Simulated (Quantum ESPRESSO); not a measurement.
**AlAs (F-43m): potentials for phonons**

Wanted: the same phonon run on AlAs (F-43m) at several levels.

Program: Quantum ESPRESSO 7.5. Level of theory: DFT LDA, scalar-relativistic, plane waves, GBRV ultrasoft pseudopotentials. Results are calculated unless marked as measured.

Most raw output is cut from this account.

## Step 1: Set-up

It takes space group F-43m (No. 216, cubic). Conventional cell: a = 5.661 Å, b = 5.661 Å, c = 5.661 Å, α = 90.00°, β = 90.00°, γ = 90.00°. Nearest to Al lie 4 As at 2.45 Å. Nearest to As lie 4 Al at 2.45 Å. Farther neighbours are not listed.

## Step 2: A first look

A cheap run with smearing and empty bands tells whether the crystal has a gap, which decides between fixed occupations and smearing later on.

Input file probe.in:

```
&CONTROL
  calculation = 'scf'
  prefix      = 'x'
  outdir      = './tmp'
  pseudo_dir  = './pseudo'
  tprnfor     = .true.
  tstress     = .true.
  verbosity   = 'high'
/
&SYSTEM
  ibrav       = 0
  nat         = 2
  ntyp        = 2
  ecutwfc     = 40.0
  ecutrho     = 240.0
  occupations = 'smearing'
  smearing    = 'gaussian'
  degauss     = 0.01
/
&ELECTRONS
  conv_thr         = 1.0d-07
  mixing_beta      = 0.7
  electron_maxstep = 100
/
ATOMIC_SPECIES
 Al     26.9815  Al.upf
 As     74.9216  As.upf
CELL_PARAMETERS angstrom
     0.000000000    2.830400000    2.830400000
     2.830400000    0.000000000    2.830400000
     2.830400000    2.830400000    0.000000000
ATOMIC_POSITIONS crystal
 Al     0.000000000   0.000000000   0.000000000
 As     0.250000000   0.250000000   0.250000000
K_POINTS automatic
 6 6 6 0 0 0
```

On the command line:

```
OMP_NUM_THREADS=1 mpirun -n 4 pw.x -nk 4 -in probe.in > probe.out
```

Run time: 2 s. Hardware: 4 MPI ranks of Intel Xeon 6975P-C (Granite Rapids), shared host; 7 s of CPU time.

Read from the output:

* volume per atom: 22.67 Å³
* pressure: -0.953 GPa
* gap on the k-mesh: 1.327 eV

A gap of 1.3 eV opens on this mesh, so the crystal is taken as an insulator; the start stands at -0.95 GPa.

## Step 3: Relaxing the cell and atoms

The relaxation runs at a cutoff a fifth above that of the response, since stress converges more slowly with the basis than frequencies do. Forces and stress are brought to rest with tight thresholds.

Input file relax.in:

```
&CONTROL
  calculation   = 'vc-relax'
  prefix        = 'x'
  outdir        = './tmp'
  pseudo_dir    = './pseudo'
  tprnfor       = .true.
  tstress       = .true.
  forc_conv_thr = 2.0d-05
  etot_conv_thr = 1.0d-07
  nstep         = 40
/
&SYSTEM
  ibrav       = 0
  nat         = 2
  ntyp        = 2
  ecutwfc     = 48
  ecutrho     = 288.0
  occupations = 'fixed'
  nbnd        = 6
/
&ELECTRONS
  conv_thr         = 1.0d-11
  mixing_beta      = 0.7
  electron_maxstep = 100
/
&IONS
/
&CELL
  press_conv_thr = 0.2
/
ATOMIC_SPECIES
 Al     26.9815  Al.upf
 As     74.9216  As.upf
CELL_PARAMETERS angstrom
     0.000000000    2.830400000    2.830400000
     2.830400000    0.000000000    2.830400000
     2.830400000    2.830400000    0.000000000
ATOMIC_POSITIONS crystal
 Al     0.000000000   0.000000000   0.000000000
 As     0.250000000   0.250000000   0.250000000
K_POINTS automatic
 8 8 8 0 0 0
```

On the command line:

```
OMP_NUM_THREADS=1 mpirun -n 4 pw.x -nk 4 -in relax.in > relax.out
```

It took 8.3 s on 4 MPI ranks.

Step by step:

```tsv
step	energy less that of the first step (eV)	largest force (eV/Å)	pressure (GPa)	volume (Å³)
1	0.0000	0.0000	-0.96	45.35
2	-0.0011	0.0000	-0.61	45.13
3	-0.0018	0.0000	-0.06	44.80
4	-0.0018	0.0000	0.00	44.76
5	-0.0018	0.0000	0.00	44.76
6	-0.0017	0.0000	0.00	44.76
```

```tsv
conventional cell, symmetrised	before	after	change
a (Å)	5.661	5.636	-0.4 %
b (Å)	5.661	5.636	-0.4 %
c (Å)	5.661	5.636	-0.4 %
volume (Å³/atom)	22.67	22.38	-1.3 %
```

Final coordinates:

```cif
data_structure
_symmetry_space_group_name_H-M 'P 1'
_symmetry_Int_Tables_number 1
_cell_length_a 3.9853
_cell_length_b 3.9853
_cell_length_c 3.9853
_cell_angle_alpha 60.000
_cell_angle_beta 60.000
_cell_angle_gamma 60.000
_cell_volume 44.76
loop_
_atom_site_label
_atom_site_type_symbol
_atom_site_fract_x
_atom_site_fract_y
_atom_site_fract_z
_atom_site_occupancy
Al1 Al 0.00000 0.00000 0.00000 1
As2 As 0.25000 0.25000 0.25000 1
```

The last row of the table of steps is pw.x's closing run on a basis chosen anew for the final cell, so its energy can jump.

Numbers from this step:

```
volume per atom   : 22.38 Å³
pressure          : 0.001 GPa
gap on the k-mesh : 1.310 eV
```

The volume changes by -1.3 % from the cell with which this run began.

## Step 4: Ground state

Perturbation theory inherits every error of the wavefunctions, so the threshold is set near the limit of the arithmetic. With a gap, occupations are fixed, which also allows the response to an electric field.

Input file scf.in:

```
&CONTROL
  calculation = 'scf'
  prefix      = 'x'
  outdir      = './tmp'
  pseudo_dir  = './pseudo'
  tprnfor     = .true.
  tstress     = .true.
/
&SYSTEM
  ibrav       = 0
  nat         = 2
  ntyp        = 2
  ecutwfc     = 40.0
  ecutrho     = 240.0
  occupations = 'fixed'
  nbnd        = 6
/
&ELECTRONS
  conv_thr         = 1.0d-12
  mixing_beta      = 0.7
  electron_maxstep = 100
/
ATOMIC_SPECIES
 Al     26.9815  Al.upf
 As     74.9216  As.upf
CELL_PARAMETERS angstrom
     0.000000000    2.818054962    2.818054962
     2.818054962    0.000000000    2.818054962
     2.818054962    2.818054962    0.000000000
ATOMIC_POSITIONS crystal
 Al     0.000000000   0.000000000   0.000000000
 As     0.250000000   0.250000000   0.250000000
K_POINTS automatic
 8 8 8 0 0 0
```

On the command line:

```
OMP_NUM_THREADS=1 mpirun -n 4 pw.x -nk 4 -in scf.in > scf.out
```

Elapsed: 2.5 s, on 4 MPI ranks; 9.1 s of CPU time.

Numbers from this step:

* pressure: -0.007000 GPa

The cell stands at -0.0070 GPa, close enough for phonons.

## Step 5: Zone-centre response

At q = 0 one unit cell holds all displacements; symmetry groups them into irreducible representations that are solved one by one. The response to a field gives ε∞ and the Born charges, which polar modes need.

Input file ph.in:

```
phonons
&INPUTPH
  prefix = 'x'
  outdir = './tmp'
  fildyn = 'g.dyn'
  tr2_ph = 1.0d-18
  epsil  = .true.
/
0.000000000000 0.000000000000 0.000000000000
```

On the command line:

```
OMP_NUM_THREADS=1 mpirun -n 4 ph.x -nk 4 -in ph.in > ph.out
```

Run time: 16 s. Hardware: 4 MPI ranks.

Numbers from this step:

```yaml
miss_of_the_charge_sum_rule: 0.08310 e
largest_acoustic_frequency_at_the_zone_centre_before_the_sum_rule: -6.62 cm⁻¹
highest_optical_zone_centre_mode_no_lo_to_term: 360.0 cm⁻¹
lowest_optical_zone_centre_mode: 360.0 cm⁻¹
mean_high_frequency_dielectric_constant: 10.08
largest_born_charge_in_size_third_of_the_trace: 2.197 e
```

Born charge (rows field, columns displacement), before the sum rule (e), principal values of the symmetric part by kind of site:

```tsv
atom	atoms with these values	low	middle	high	mean
Al1	1	2.11	2.11	2.11	2.11
As2	1	-2.20	-2.20	-2.20	-2.20
```

In full for As2:

```
-2.20  0.00  0.00
 0.00 -2.20  0.00
 0.00  0.00 -2.20
```

High-frequency dielectric tensor:

```
10.08  0.00  0.00
 0.00 10.08  0.00
 0.00  0.00 10.08
```

The acoustic modes at Γ come out as far as 6.6 cm⁻¹ from zero, where they should vanish, a small numerical error; the Born charges miss their sum rule by 0.083 e, too much: mesh or cutoff is short for the field response.

## Step 6: Zone-centre analysis

A rigid shift of the crystal must cost nothing, but grids and finite bases break this; the acoustic sum rule is imposed before the matrix is diagonalised again. With Born charges the intensities follow, and the static dielectric tensor.

Input file dynmat.in:

```
&INPUT
  fildyn = 'g.dyn'
  asr    = 'simple'
  fileig = 'dynmat.eig'
  lperm  = .true.
/
```

On the command line:

```
dynmat.x -in dynmat.in > dynmat.out
```

The job ended after 0.61 s (1 thread).

This step gave:

```
highest optical zone-centre mode (no LO-TO term) : 360.1 cm⁻¹
lowest optical zone-centre mode                  : 360.1 cm⁻¹
mean static dielectric constant                  : 12.07
```

Unit eigenvectors of the mass-weighted matrix after the sum rule; no LO-TO term. Modes at Γ, with each element's share of the kinetic energy:

```tsv
mode	frequency (cm⁻¹)	symmetry	Al %	As %
1	0.0	acoustic	26	74
2	0.0	acoustic	26	74
3	0.0	acoustic	26	74
4	360.1	T2	74	26
5	360.1	T2	74	26
6	360.1	T2	74	26
```

Displacements in mode 5 (360.1 cm⁻¹), the largest set to 1:
```
Al1  0.00  0.00  1.00
As2  0.00  0.00 -0.36
```

Degenerate modes summed, no LO-TO term. Infrared lines, with heights relative to the strongest:

```tsv
position (cm⁻¹)	lines merged	label	IR intensity, relative
360	3	T2	100
```

Static dielectric tensor (ions relaxed, fixed cell):

```
12.07  0.00  0.00
 0.00 12.07  0.00
 0.00  0.00 12.07
```

The rule moves no optical mode by more than 0.1 cm⁻¹.

## Step 7: The LO-TO splitting (1 0 0)

A longitudinal polar mode sets up a macroscopic field that stiffens it; the term hangs on the direction from which q goes to zero.

Input file dynmat.in:

```
&INPUT
  fildyn = 'g.dyn'
  asr    = 'simple'
  fileig = 'dynmat.eig'
  q(1)   = 1.0
  q(2)   = 0.0
  q(3)   = 0.0
/
```

On the command line:

```
dynmat.x -in dynmat.in > dynmat.out
```

It took 0.6 s on 1 thread.

This step gave:

```
highest mode moved by the LO-TO term : 393.9 cm⁻¹
```

Zone-centre frequencies as printed; negative means imaginary. Modes:

```tsv
mode	frequency (cm⁻¹)
1	0
2	0
3	0
4	360.1
5	360.1
6	393.9
```

The field moves one mode, from 360 to 394 cm⁻¹; the others stay.

## Step 8: Relaxing the cell and atoms, LDA, PseudoDojo NC

Each level has its own equilibrium cell, and frequencies belong to that cell.

The potential files change with the level, under the same file names as before.

This step: DFT LDA, scalar-relativistic, plane waves, PseudoDojo norm-conserving pseudopotentials (Quantum ESPRESSO 7.5).

relax.in: that of step 3 with these lines changed.

```diff
@@ -15,6 +15,5 @@
   ntyp        = 2
-  ecutwfc     = 48
-  ecutrho     = 288.0
+  ecutwfc     = 96
   occupations = 'fixed'
-  nbnd        = 6
+  nbnd        = 11
 /
@@ -34,5 +33,5 @@
 CELL_PARAMETERS angstrom
-     0.000000000    2.830400000    2.830400000
-     2.830400000    0.000000000    2.830400000
-     2.830400000    2.830400000    0.000000000
+     0.000000000    2.818054962    2.818054962
+     2.818054962    0.000000000    2.818054962
+     2.818054962    2.818054962    0.000000000
 ATOMIC_POSITIONS crystal
```

On the command line:

```
OMP_NUM_THREADS=1 mpirun -n 4 pw.x -nk 4 -in relax.in > relax.out
```

Elapsed: 18 s, on 4 MPI ranks; 71 s of CPU time.

Step by step:

```tsv
step	energy less that of the first step (eV)	largest force (eV/Å)	pressure (GPa)	volume (Å³)
1	0.0000	0.0000	-0.48	44.76
2	-0.0003	0.0000	-0.30	44.65
3	-0.0004	0.0000	-0.02	44.49
4	-0.0004	0.0000	0.00	44.47
5	-0.0004	0.0000	0.00	44.47
```

```tsv
conventional cell, symmetrised	before	after	change
a (Å)	5.636	5.624	-0.2 %
b (Å)	5.636	5.624	-0.2 %
c (Å)	5.636	5.624	-0.2 %
volume (Å³/atom)	22.38	22.24	-0.6 %
```

Final coordinates:

```
Al As
1.0
     0.00000    2.81204    2.81204
     2.81204    0.00000    2.81204
     2.81204    2.81204    0.00000
Al As
1 1
Direct
  0.00000 0.00000 0.00000
  0.25000 0.25000 0.25000
```

This step gave:

* volume per atom: 22.24 Å³
* pressure: 0 GPa
* gap on the k-mesh: 1.322 eV

The volume changes by -0.6 % from the cell with which this run began.

## Step 9: Ground state, LDA, PseudoDojo NC

scf.in: that of step 4 with these lines changed.

```diff
@@ -12,6 +12,5 @@
   ntyp        = 2
-  ecutwfc     = 40.0
-  ecutrho     = 240.0
+  ecutwfc     = 80.0
   occupations = 'fixed'
-  nbnd        = 6
+  nbnd        = 11
 /
@@ -26,5 +25,5 @@
 CELL_PARAMETERS angstrom
-     0.000000000    2.818054962    2.818054962
-     2.818054962    0.000000000    2.818054962
-     2.818054962    2.818054962    0.000000000
+     0.000000000    2.812043225    2.812043225
+     2.812043225    0.000000000    2.812043225
+     2.812043225    2.812043225    0.000000000
 ATOMIC_POSITIONS crystal
```

On the command line:

```
OMP_NUM_THREADS=1 mpirun -n 4 pw.x -nk 4 -in scf.in > scf.out
```

The job ended after 4.5 s (4 MPI ranks; 17 s of CPU time).

This step gave:

```
pressure : -0.12 GPa
```

## Step 10: Linear response at Γ, LDA, PseudoDojo NC

It starts from a fresh copy of the ground state of step 9.

ph.in is that of step 5.

On the command line:

```
OMP_NUM_THREADS=1 mpirun -n 4 ph.x -nk 4 -in ph.in > ph.out
```

It took 83 s on 4 MPI ranks; 5.5 min of CPU time.

Numbers from this step:

- miss of the charge sum rule: 0.08461 e
- largest acoustic frequency at the zone centre before the sum rule: 2.71 cm⁻¹
- highest optical zone-centre mode (no LO-TO term): 359.0 cm⁻¹
- lowest optical zone-centre mode: 359.0 cm⁻¹
- mean high-frequency dielectric constant: 9.961
- largest Born charge in size (third of the trace): 2.199 e

Born charge (rows field, columns displacement), before the sum rule (e), principal values of the symmetric part by kind of site:

```tsv
atom	atoms with these values	low	middle	high	mean
Al1	1	2.11	2.11	2.11	2.11
As2	1	-2.20	-2.20	-2.20	-2.20
```

In full for As2:

```
-2.20  0.00  0.00
 0.00 -2.20  0.00
 0.00  0.00 -2.20
```

The acoustic modes at Γ come out as far as 2.7 cm⁻¹ from zero, where they should vanish, a small numerical error; the Born charges miss their sum rule by 0.085 e, too much: mesh or cutoff is short for the field response.

## Step 11: Modes with the sum rule, LDA, PseudoDojo NC

Input file dynmat.in:

```
&INPUT
  fildyn = 'g.dyn'
  asr    = 'simple'
  fileig = 'dynmat.eig'
  lperm  = .true.
/
```

On the command line:

```
dynmat.x -in dynmat.in > dynmat.out
```

It took 0.66 s on 1 thread.

This step gave:

```
highest optical zone-centre mode (no LO-TO term) : 358.9 cm⁻¹
lowest optical zone-centre mode                  : 358.9 cm⁻¹
mean static dielectric constant                  : 11.97
```

Unit eigenvectors of the mass-weighted matrix after the sum rule; no LO-TO term. Modes at Γ, with each element's share of the kinetic energy:

```tsv
mode	frequency (cm⁻¹)	symmetry	Al %	As %
1	0.0	acoustic	26	74
2	0.0	acoustic	26	74
3	0.0	acoustic	26	74
4	359.0	T2	74	26
5	359.0	T2	74	26
6	359.0	T2	74	26
```

With LDA and PseudoDojo NC the highest optical mode lies at 359 cm⁻¹, -0.3 % from the first level, in a cell 0.6 % smaller.

## Step 12: The LO-TO splitting (0 0 1)

Input file dynmat.in:

```
&INPUT
  fildyn = 'g.dyn'
  asr    = 'simple'
  fileig = 'dynmat.eig'
  q(1)   = 0.0
  q(2)   = 0.0
  q(3)   = 1.0
/
```

On the command line:

```
dynmat.x -in dynmat.in > dynmat.out
```

It took 0.62 s on 1 thread.

Read from the output:

| Property | Result |
| --- | --- |
| highest mode moved by the LO-TO term | 393.6 cm⁻¹ |

Zone-centre frequencies as printed; negative means imaginary. Modes:

```tsv
mode	frequency (cm⁻¹)
1	0
2	0
3	0
4	358.9
5	358.9
6	393.6
```

The field moves one mode, from 359 to 394 cm⁻¹; the others stay.

## Step 13: The ladder

Simple sum rule. Levels:

```tsv
functional	potentials	ecutwfc (Ry)	k mesh	volume (Å³/atom)	pressure (GPa)	gap (eV)	optical mode 1 (cm⁻¹)	optical mode 2 (cm⁻¹)	optical mode 3 (cm⁻¹)	mean ε∞	CPU time (s)
LDA	GBRV ultrasoft	40	8x8x8	22.38	-0.01	1.31	360.1	360.1	360.1	10.08	73.6
LDA	PseudoDojo norm-conserving	80	8x8x8	22.24	-0.12	1.322	358.9	358.9	358.9	9.961	346.8
```

## Step 14: Outcome

- space group after relaxation: F-43m
- volume per atom: 22.4 Å³
- gap on the k-mesh: 1.31 eV
- highest optical zone-centre mode (no LO-TO term): 360.1 cm⁻¹
- highest mode moved by the LO-TO term (probably not converged in the k mesh): 393.9 cm⁻¹
- mean high-frequency dielectric constant (probably not converged in the k mesh): 10.1
- largest Born charge in size (third of the trace) (probably not converged in the k mesh): 2.20 e
- mean static dielectric constant (probably not converged in the k mesh): 12.1
- imaginary optical modes at the zone centre, first level (no q mesh in this session): none
- highest listed optical mode, LDA with GBRV ultrasoft: 360.1 cm⁻¹
- highest listed optical mode, LDA with PseudoDojo NC: 358.9 cm⁻¹

Counted from their means, the levels span 0.6 % in volume and 0.3 % in the highest listed mode, with one functional throughout. Left out of this account: PBE with GBRV ultrasoft, since it is gradient-corrected and no frozen-mode check or second program bears its response out. What is said of the levels holds for those shown. At the LDA level the optical modes of AlAs (F-43m) at the zone centre (no LO-TO term) lie at 360 cm⁻¹. Along the directions run, the highest mode that the macroscopic field moves lies at 394 cm⁻¹. Lattice motion raises the mean dielectric constant from 10.08 to 12.07. The Born charges miss their sum rule by 0.083 e, a sign that the k mesh or the cutoff is short for the field response. ε∞, the Born charges and what follows from them are probably not converged in the k mesh. The Lyddane-Sachs-Teller relation holds: (ωLO/ωTO)² is 1.20 and ε₀/ε∞ is 1.20. These are harmonic frequencies at zero temperature: anharmonic shifts and linewidths and thermal expansion are left out. The LDA runs differ in the fit of the correlation energy, Perdew-Zunger in some and Perdew-Wang in others.

[Host names and launcher messages were left out of these logs when they were recorded.]

[Logs are printed without paths, hosts, clocks, repeated set-up lines and the standing remarks that a program may print on its own settings, such as how far it seeks lower states.]

[Hosts, paths, dates, database ids (printed as entryN), source tags and the programs' standing remarks are cut or masked in the printed files.]
